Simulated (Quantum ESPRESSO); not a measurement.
**Collinear magnetic orders of MnAs with Quantum ESPRESSO**

Aim: find out which collinear order of MnAs costs least.

Main program and level: Quantum ESPRESSO 7.5; PBE; plane waves with GBRV 1.5 PBE potentials, no spin-orbit coupling.

The database entry behind the starting cell differs from later determinations by our own check (0.1 to 0.3 % short, probably kX units), so it need not match the best structure at ambient conditions.

## Step 1: Starting point

It takes space group P6_3/mmc (No. 194, hexagonal). The conventional cell has a = 3.710 Å, b = 3.710 Å, c = 5.691 Å, α = 90.00°, β = 90.00°, γ = 120.00°. Nearest to Mn lie 6 As at 2.57 Å and 2 Mn at 2.85 Å. As has 6 Mn at 2.57 Å nearest. Farther neighbours are not listed.

The cell comes from the Crystallography Open Database.

## Step 2: Run 1 (ferro ++)

The signs are those of the starting moments on the seeded atoms, the atoms that are given a moment.

The input, pw.in:

```
&CONTROL
  calculation = 'scf'
  prefix = 'pwscf'
  outdir = './tmp'
  pseudo_dir = './pseudo'
  disk_io = 'nowf'
/
&SYSTEM
  ibrav = 0
  celldm(1) = 8
  nat = 4
  ntyp = 2
  ecutwfc = 40
  ecutrho = 280
  nbnd = 32
  occupations = 'smearing'
  smearing = 'fd'
  degauss = 0.00367493
  nspin = 2
  starting_magnetization(1) = 0.2333
  starting_magnetization(2) = 0
/
&ELECTRONS
  conv_thr = 8d-09
  electron_maxstep = 150
  mixing_beta = 0.3
/
ATOMIC_SPECIES
Mn     54.9380 mn_pbe_v1.5.uspp.F.UPF
As     74.9216 as_pbe_v1.uspp.F.UPF
CELL_PARAMETERS alat
   0.8763604902952    0.0000000000000    0.0000000000000
  -0.4381802451476    0.7589504474591    0.0000000000000
   0.0000000000000    0.0000000000000    1.3443039219057
ATOMIC_POSITIONS crystal
Mn      0.0000000000    0.0000000000    0.0000000000
Mn      0.0000000000    0.0000000000    0.5000000000
As      0.3333333333    0.6666666667    0.2500000000
As      0.6666666667    0.3333333333    0.7500000000
K_POINTS automatic
10 10 6 0 0 0
```

Started as:

```bash
OMP_NUM_THREADS=1 mpirun -n 4 pw.x -nk 4 -in pw.in > pw.out
```

Log:

```text
Program PWSCF v.7.5 starts

     Message from routine setup:
     using ibrav=0 with symmetry is DISCOURAGED, use correct ibrav instead

     K-points division:     npool     =       4
     Subspace diagonalization in iterative solution of the eigenvalue problem:

     G-vector sticks info
     --------------------
     sticks:   dense  smooth     PW     G-vecs:    dense   smooth      PW
     Sum         955     547    163                36183    15685    2621

     Using Slab Decomposition

     bravais-lattice index     =            0
     lattice parameter (alat)  =       8.0000  a.u.
     unit-cell volume          =     457.7872 (a.u.)^3
     number of atoms/cell      =            4
     number of atomic types    =            2
     number of electrons       =        40.00
     number of Kohn-Sham states=           32
     kinetic-energy cutoff     =      40.0000  Ry
     charge density cutoff     =     280.0000  Ry
     scf convergence threshold =      8.0E-09
     mixing beta               =       0.3000
     number of iterations used =            8  plain     mixing
     Exchange-correlation= SLA  PW   PBE  PBE
                           (   1   4   3   4   0   0   0)

     celldm(1)=   8.000000  celldm(2)=   0.000000  celldm(3)=   0.000000
     celldm(4)=   0.000000  celldm(5)=   0.000000  celldm(6)=   0.000000

     crystal axes: (cart. coord. in units of alat)
               a(1) = (   0.876360   0.000000   0.000000 )
               a(2) = (  -0.438180   0.758950   0.000000 )
               a(3) = (   0.000000   0.000000   1.344304 )

     reciprocal axes: (cart. coord. in units 2 pi/alat)
               b(1) = (  1.141083  0.658805 -0.000000 )
               b(2) = (  0.000000  1.317609  0.000000 )
               b(3) = (  0.000000 -0.000000  0.743879 )

     PseudoPot. # 1 for Mn read from file:
     mn_pbe_v1.5.uspp.F.UPF
     Pseudo is Ultrasoft + core correction, Zval = 15.0
     Generated by new atomic code, or converted to UPF format
     Using radial grid of  859 points,  6 beta functions with:
                l(1) =   0
                l(2) =   0
                l(3) =   1
                l(4) =   1
                l(5) =   2
                l(6) =   2
     Q(r) pseudized with  8 coefficients,  rinner =    0.950   0.950   0.950
                                                       0.950   0.950

     PseudoPot. # 2 for As read from file:
     as_pbe_v1.uspp.F.UPF
     Pseudo is Ultrasoft + core correction, Zval =  5.0
     Generated by new atomic code, or converted to UPF format
     Using radial grid of  875 points,  6 beta functions with:
                l(1) =   0
                l(2) =   0
                l(3) =   1
                l(4) =   1
                l(5) =   2
                l(6) =   2
     Q(r) pseudized with  8 coefficients,  rinner =    1.300   1.300   1.300
                                                       1.300   1.300

     atomic species   valence    mass     pseudopotential
     Mn               15.00    54.93800     Mn( 1.00)
     As                5.00    74.92160     As( 1.00)

     Starting magnetic structure
     atomic species   magnetization
     Mn              0.233
     As              0.000

     24 Sym. Ops., with inversion, found (12 have fractional translation)

   Cartesian axes

     site n.     atom                  positions (alat units)
         1        Mn     tau(   1) = (   0.0000000   0.0000000   0.0000000  )
         2        Mn     tau(   2) = (   0.0000000   0.0000000   0.6721520  )
         3        As     tau(   3) = (  -0.0000000   0.5059670   0.3360760  )
         4        As     tau(   4) = (   0.4381802   0.2529835   1.0082279  )

     number of k points=    56  Fermi-Dirac smearing, width (Ry)=  0.0037
                       cart. coord. in units 2pi/alat
        k(    1) = (   0.0000000   0.0000000   0.0000000), wk =   0.0016667
        k(    2) = (   0.0000000   0.0000000   0.1239799), wk =   0.0033333
        k(    3) = (   0.0000000   0.0000000   0.2479598), wk =   0.0033333
        k(    4) = (   0.0000000   0.0000000  -0.3719397), wk =   0.0016667
        k(    5) = (   0.0000000   0.1317609   0.0000000), wk =   0.0100000
        [... 51 further k-points ...]

     Dense  grid:    36183 G-vectors     FFT dimensions: (  40,  40,  60)

     Smooth grid:    15685 G-vectors     FFT dimensions: (  30,  30,  48)

     Check: negative core charge=   -0.000025
     Generating pointlists ...
     new r_m :   0.2506 (alat units)  2.0045 (a.u.) for type    1
     new r_m :   0.2506 (alat units)  2.0045 (a.u.) for type    2

     Initial potential from superposition of free atoms

     starting charge      38.9993, renormalised to      40.0000
     Starting wfcs are   34 randomized atomic wfcs

     Self-consistent Calculation

     iteration #  1     ecut=    40.00 Ry     beta= 0.30
     Davidson diagonalization with overlap
     ethr =  1.00E-02,  avg # of iterations =  4.3

     total energy              =    -502.19602219 Ry
     estimated scf accuracy    <       2.76089590 Ry

     total magnetization       =     5.95 Bohr mag/cell
     absolute magnetization    =     6.20 Bohr mag/cell

     iteration #  2     ecut=    40.00 Ry     beta= 0.30
     Davidson diagonalization with overlap
     ethr =  6.90E-03,  avg # of iterations =  2.2

     total energy              =    -502.70382429 Ry
     estimated scf accuracy    <       2.26619219 Ry

     total magnetization       =     5.01 Bohr mag/cell
     absolute magnetization    =     5.71 Bohr mag/cell

     iteration #  3     ecut=    40.00 Ry     beta= 0.30
     Davidson diagonalization with overlap
     ethr =  5.67E-03,  avg # of iterations =  1.2

     total energy              =    -503.01280559 Ry
     estimated scf accuracy    <       0.04255947 Ry

     total magnetization       =     6.19 Bohr mag/cell
     absolute magnetization    =     6.76 Bohr mag/cell

     [... further iterations left out ...]

     iteration #  9     ecut=    40.00 Ry     beta= 0.30
     Davidson diagonalization with overlap
     ethr =  8.81E-08,  avg # of iterations =  1.3

     total energy              =    -503.02551518 Ry
     estimated scf accuracy    <       0.00000986 Ry

     total magnetization       =     6.32 Bohr mag/cell
     absolute magnetization    =     7.08 Bohr mag/cell

     iteration # 10     ecut=    40.00 Ry     beta= 0.30
     Davidson diagonalization with overlap
     ethr =  2.46E-08,  avg # of iterations =  3.3

     negative rho (up, down):  0.000E+00 2.564E-06

     total energy              =    -503.02551921 Ry
     estimated scf accuracy    <       0.00000147 Ry

     total magnetization       =     6.33 Bohr mag/cell
     absolute magnetization    =     7.10 Bohr mag/cell

     iteration # 11     ecut=    40.00 Ry     beta= 0.30
     Davidson diagonalization with overlap
     ethr =  3.68E-09,  avg # of iterations =  4.7

     negative rho (up, down):  0.000E+00 1.748E-06

     total energy              =    -503.02552070 Ry
     estimated scf accuracy    <       0.00000039 Ry

     total magnetization       =     6.33 Bohr mag/cell
     absolute magnetization    =     7.10 Bohr mag/cell

     iteration # 12     ecut=    40.00 Ry     beta= 0.30
     Davidson diagonalization with overlap
     ethr =  9.87E-10,  avg # of iterations =  2.3

     negative rho (up, down):  0.000E+00 1.513E-06

     Magnetic moment per site  (integrated on atomic sphere of radius R)
     atom   1 (R=0.251)  charge= 13.3552  magn=  3.1847
     atom   2 (R=0.251)  charge= 13.3552  magn=  3.1847
     atom   3 (R=0.251)  charge=  2.9993  magn= -0.1277
     atom   4 (R=0.251)  charge=  2.9993  magn= -0.1277

     End of self-consistent calculation

     Number of k-points >= 100: set verbosity='high' to print the bands.

     the Fermi energy is    11.2605 ev

!    total energy              =    -503.02552087 Ry
     estimated scf accuracy    <          6.7E-09 Ry
     smearing contrib. (-TS)   =      -0.00173659 Ry
     internal energy E=F+TS    =    -503.02378429 Ry

     The total energy is F=E-TS. E is the sum of the following terms:
     one-electron contribution =    -273.68466409 Ry
     hartree contribution      =     152.63111696 Ry
     xc contribution           =    -116.48487514 Ry
     ewald contribution        =    -265.48536201 Ry

     total magnetization       =     6.33 Bohr mag/cell
     absolute magnetization    =     7.10 Bohr mag/cell

     convergence has been achieved in  12 iterations

=------------------------------------------------------------------------------=
   JOB DONE.
=------------------------------------------------------------------------------=
```

Wall time 36 s (4 MPI ranks of Intel Xeon Platinum 8259CL at 2.50GHz (Skylake/Cascade Lake), shared host); peak memory 0.51 GiB.

Spin moment in the atom's sphere by atom:

```csv
atom,spin moment in the atom's sphere (μB)
Mn1,3.18
Mn2,3.18
As3,-0.13
As4,-0.13
```

Numbers from this step:

* smearing term TS: 0.02363 eV
* magnetization: 6.329 μB
* absolute magnetization: 7.103 μB
* final state: ferromagnetic

Spin density in the ac plane at fractional y = 0.000, with atoms of Mn within 0.2 Å of it.

Ten even steps from '_' (0.0 e/Å³) to '@' (4.9 e/Å³), each cell a mean:
```
%%++..__________________::**
--::____________________..::
____________________________
____________________________
____________________________
____________________________
____________________________
..__________________________
==::..__________________..--
@@**::__________________--##
@@##::__________________--%%
**--..__________________..==
....______________________..
____________________________
____________________________
____________________________
____________________________
____________________________
::..______________________..
##==..__________________::++
@@##::__________________--%%
```
Columns run along a (3.7 Å), rows up along c (5.7 Å). Atoms in or near the plane, at fractional coordinates: Mn at (0.00, 0.00), Mn at (0.00, 0.50).

Valence density in the ac plane at fractional y = 0.000, with atoms of Mn within 0.2 Å of it. It is the smooth field of the valence electrons, not physical close to the nuclei.

Ten steps, logarithmic in the rise over the least value, from '0' (0 e/Å³) to '9' (17 e/Å³), each cell a mean:
```
99631000001479
87421000001257
43211000001124
11111111111111
00001111111000
10001111111001
21111111111111
54210000001135
87521000001368
99731000001489
99731000001489
98521000001369
65311000001245
32111111111122
11001111111001
00001111111000
11101111111011
33111111101123
76311000001246
99631000001379
99731000001489
```
Columns run along a (3.7 Å), rows up along c (5.7 Å). Atoms in or near the plane, at fractional coordinates: Mn at (0.00, 0.00), Mn at (0.00, 0.50).

## Step 3: Run 2, typed as antiferro +−

Changes to pw.in since step 2:

```diff
@@ -11,6 +11,6 @@
   nat = 4
-  ntyp = 2
+  ntyp = 3
   ecutwfc = 40
   ecutrho = 280
-  nbnd = 32
+  nbnd = 28
   occupations = 'smearing'
@@ -20,3 +20,4 @@
   starting_magnetization(1) = 0.2333
-  starting_magnetization(2) = 0
+  starting_magnetization(2) = -0.2333
+  starting_magnetization(3) = 0
 /
@@ -28,3 +29,4 @@
 ATOMIC_SPECIES
-Mn     54.9380 mn_pbe_v1.5.uspp.F.UPF
+Mn1    54.9380 mn_pbe_v1.5.uspp.F.UPF
+Mn2    54.9380 mn_pbe_v1.5.uspp.F.UPF
 As     74.9216 as_pbe_v1.uspp.F.UPF
@@ -35,4 +37,4 @@
 ATOMIC_POSITIONS crystal
-Mn      0.0000000000    0.0000000000    0.0000000000
-Mn      0.0000000000    0.0000000000    0.5000000000
+Mn1     0.0000000000    0.0000000000    0.0000000000
+Mn2     0.0000000000    0.0000000000    0.5000000000
 As      0.3333333333    0.6666666667    0.2500000000
```

Log:

```text
[banner, memory and clock lines left out]
Program PWSCF v.7.5 starts

     Message from routine setup:
     using ibrav=0 with symmetry is DISCOURAGED, use correct ibrav instead

     bravais-lattice index     =            0
     lattice parameter (alat)  =       8.0000  a.u.
     unit-cell volume          =     457.7872 (a.u.)^3
     number of atoms/cell      =            4
     number of atomic types    =            3
     number of electrons       =        40.00
     number of Kohn-Sham states=           28
     kinetic-energy cutoff     =      40.0000  Ry
     charge density cutoff     =     280.0000  Ry
     scf convergence threshold =      8.0E-09
     mixing beta               =       0.3000
     number of iterations used =            8  plain     mixing
     Exchange-correlation= SLA  PW   PBE  PBE
                           (   1   4   3   4   0   0   0)

     celldm(1)=   8.000000  celldm(2)=   0.000000  celldm(3)=   0.000000
     celldm(4)=   0.000000  celldm(5)=   0.000000  celldm(6)=   0.000000

     crystal axes: (cart. coord. in units of alat)
               a(1) = (   0.876360   0.000000   0.000000 )
               a(2) = (  -0.438180   0.758950   0.000000 )
               a(3) = (   0.000000   0.000000   1.344304 )

     reciprocal axes: (cart. coord. in units 2 pi/alat)
               b(1) = (  1.141083  0.658805 -0.000000 )
               b(2) = (  0.000000  1.317609  0.000000 )
               b(3) = (  0.000000 -0.000000  0.743879 )

     PseudoPot. # 1 for Mn read from file:
     mn_pbe_v1.5.uspp.F.UPF
     Pseudo is Ultrasoft + core correction, Zval = 15.0

     PseudoPot. # 2 for Mn read from file:
     mn_pbe_v1.5.uspp.F.UPF
     Pseudo is Ultrasoft + core correction, Zval = 15.0

     PseudoPot. # 3 for As read from file:
     as_pbe_v1.uspp.F.UPF
     Pseudo is Ultrasoft + core correction, Zval =  5.0

     atomic species   valence    mass     pseudopotential
     Mn1              15.00    54.93800     Mn( 1.00)
     Mn2              15.00    54.93800     Mn( 1.00)
     As                5.00    74.92160     As( 1.00)

     Starting magnetic structure
     atomic species   magnetization
     Mn1             0.233
     Mn2            -0.233
     As              0.000

     12 Sym. Ops., with inversion, found

   Cartesian axes

     site n.     atom                  positions (alat units)
         1        Mn1    tau(   1) = (   0.0000000   0.0000000   0.0000000  )
         2        Mn2    tau(   2) = (   0.0000000   0.0000000   0.6721520  )
         3        As     tau(   3) = (  -0.0000000   0.5059670   0.3360760  )
         4        As     tau(   4) = (   0.4381802   0.2529835   1.0082279  )

     number of k points=    72  Fermi-Dirac smearing, width (Ry)=  0.0037
                       cart. coord. in units 2pi/alat
        k(    1) = (   0.0000000   0.0000000   0.0000000), wk =   0.0016667
        k(    2) = (   0.0000000   0.0000000   0.1239799), wk =   0.0033333
        k(    3) = (   0.0000000   0.0000000   0.2479598), wk =   0.0033333
        k(    4) = (   0.0000000   0.0000000  -0.3719397), wk =   0.0016667
        k(    5) = (   0.0000000   0.1317609   0.0000000), wk =   0.0100000
        [... 67 further k-points ...]

     Dense  grid:    36183 G-vectors     FFT dimensions: (  40,  40,  60)

     Smooth grid:    15685 G-vectors     FFT dimensions: (  30,  30,  45)

     Check: negative core charge=   -0.000025
     Generating pointlists ...
     new r_m :   0.2506 (alat units)  2.0045 (a.u.) for type    1
     new r_m :   0.2506 (alat units)  2.0045 (a.u.) for type    2
     new r_m :   0.2506 (alat units)  2.0045 (a.u.) for type    3

     Initial potential from superposition of free atoms

     starting charge      38.9993, renormalised to      40.0000
     Starting wfcs are   34 randomized atomic wfcs

     Self-consistent Calculation

     iteration #  1     ecut=    40.00 Ry     beta= 0.30
     Davidson diagonalization with overlap
     ethr =  1.00E-02,  avg # of iterations =  2.8

     total energy              =    -502.29492273 Ry
     estimated scf accuracy    <       2.51719232 Ry

     total magnetization       =     0.00 Bohr mag/cell
     absolute magnetization    =     6.17 Bohr mag/cell

     iteration #  2     ecut=    40.00 Ry     beta= 0.30
     Davidson diagonalization with overlap
     ethr =  6.29E-03,  avg # of iterations =  2.3

     total energy              =    -502.76096149 Ry
     estimated scf accuracy    <       1.74128081 Ry

     total magnetization       =     0.01 Bohr mag/cell
     absolute magnetization    =     5.60 Bohr mag/cell

     [... further iterations left out ...]

     iteration # 12     ecut=    40.00 Ry     beta= 0.30
     Davidson diagonalization with overlap
     ethr =  2.68E-10,  avg # of iterations =  3.2

     total energy              =    -503.01476605 Ry
     estimated scf accuracy    <       0.00000002 Ry

     total magnetization       =     0.00 Bohr mag/cell
     absolute magnetization    =     6.62 Bohr mag/cell

     iteration # 13     ecut=    40.00 Ry     beta= 0.30
     Davidson diagonalization with overlap
     ethr =  5.27E-11,  avg # of iterations =  3.5

     Magnetic moment per site  (integrated on atomic sphere of radius R)
     atom   1 (R=0.251)  charge= 13.3605  magn=  3.0273
     atom   2 (R=0.251)  charge= 13.3606  magn= -3.0269
     atom   3 (R=0.251)  charge=  2.9909  magn= -0.0000
     atom   4 (R=0.251)  charge=  2.9909  magn= -0.0000

     End of self-consistent calculation

     Number of k-points >= 100: set verbosity='high' to print the bands.

     the Fermi energy is    11.0810 ev

!    total energy              =    -503.01476615 Ry
     estimated scf accuracy    <          6.7E-09 Ry
     smearing contrib. (-TS)   =      -0.00231865 Ry
     internal energy E=F+TS    =    -503.01244750 Ry

     The total energy is F=E-TS. E is the sum of the following terms:
     one-electron contribution =    -273.69875448 Ry
     hartree contribution      =     152.60652656 Ry
     xc contribution           =    -116.43485757 Ry
     ewald contribution        =    -265.48536201 Ry

     total magnetization       =     0.00 Bohr mag/cell
     absolute magnetization    =     6.62 Bohr mag/cell

     convergence has been achieved in  13 iterations
```

It took 45 s on 4 MPI ranks; peak memory 0.54 GiB; 3 min of CPU time.

Spin moment in the atom's sphere by atom:

```csv
atom,spin moment in the atom's sphere (μB)
Mn1,3.03
Mn2,-3.03
As3,0.00
As4,0.00
```

Read from the output:

- smearing term TS: 0.03155 eV
- magnetization: 0 μB
- absolute magnetization: 6.624 μB
- final state: antiferromagnetic

Spin density in the ac plane at fractional y = 0.000, with atoms of Mn within 0.2 Å of it.

Ten even steps from '_' (-4.6 e/Å³) to '@' (4.6 e/Å³), each cell a mean:
```
@@##++++++========++++++**%%
****++++++==========++++++**
++++++++============++++++++
++++++================++++++
++==========================
============================
============================
============================
::--======================--
__..--==================--..
__..--==================--__
..--======================::
============================
============================
============================
============================
++++++==================++++
++++++++==============++++++
**++++++++==========++++++++
%%##++++++========++++++**##
@@%%**++++========++++++**@@
```
Columns run along a (3.7 Å), rows up along c (5.7 Å). Atoms in or near the plane, at fractional coordinates: Mn at (0.00, 0.00), Mn at (0.00, 0.50).

Valence density in the ac plane at fractional y = 0.000, with atoms of Mn within 0.2 Å of it. It is the smooth field of the valence electrons, not physical close to the nuclei.

Values in e/Å³, 21 rows by 14 columns, each cell a mean:
```
17 13  4  1  0  0  0  0  0  0  0  1  6 15
 8  5  2  0  0  0  0  0  0  0  0  1  2  6
 1  1  0  0  0  0  0  0  0  0  0  0  1  1
 0  0  0  0  0  0  0  0  0  0  0  0  0  0
 0  0  0  0  0  0  0  0  0  0  0  0  0  0
 0  0  0  0  0  0  0  0  0  0  0  0  0  0
 0  0  0  0  0  0  0  0  0  0  0  0  0  0
 2  1  1  0  0  0  0  0  0  0  0  0  1  2
10  6  2  1  0  0  0  0  0  0  0  1  3  7
16 15  4  1  0  0  0  0  0  0  0  1  7 17
13 16  5  1  0  0  0  0  0  0  0  1  8 17
14  9  3  1  0  0  0  0  0  0  0  1  4 11
 3  2  1  0  0  0  0  0  0  0  0  0  1  2
 1  1  0  0  0  0  0  0  0  0  0  0  0  1
 0  0  0  0  0  0  0  0  0  0  0  0  0  0
 0  0  0  0  0  0  0  0  0  0  0  0  0  0
 0  0  0  0  0  0  0  0  0  0  0  0  0  0
 1  1  0  0  0  0  0  0  0  0  0  0  0  1
 5  3  1  0  0  0  0  0  0  0  0  1  1  3
16 11  3  1  0  0  0  0  0  0  0  1  5 13
11 16  5  1  0  0  0  0  0  0  0  1  9 17
```
Columns run along a (3.7 Å), rows up along c (5.7 Å). Atoms in or near the plane, at fractional coordinates: Mn at (0.00, 0.00), Mn at (0.00, 0.50).

(Part 1 of 2 ends here.)

[Logs and program files are shortened in this print: banners, set-up blocks, solver, clock and traceback lines can be left out without a mark of their own.]

[Logs are printed without paths, hosts, clocks, repeated set-up lines and the standing remarks that a program may print on its own settings, such as how far it seeks lower states.]

[Hosts, paths, dates, database ids (printed as entryN), source tags and the programs' standing remarks are cut or masked in the printed files.]

[Where a cell is said to come from a database of computed structures, the database is the Materials Project.]
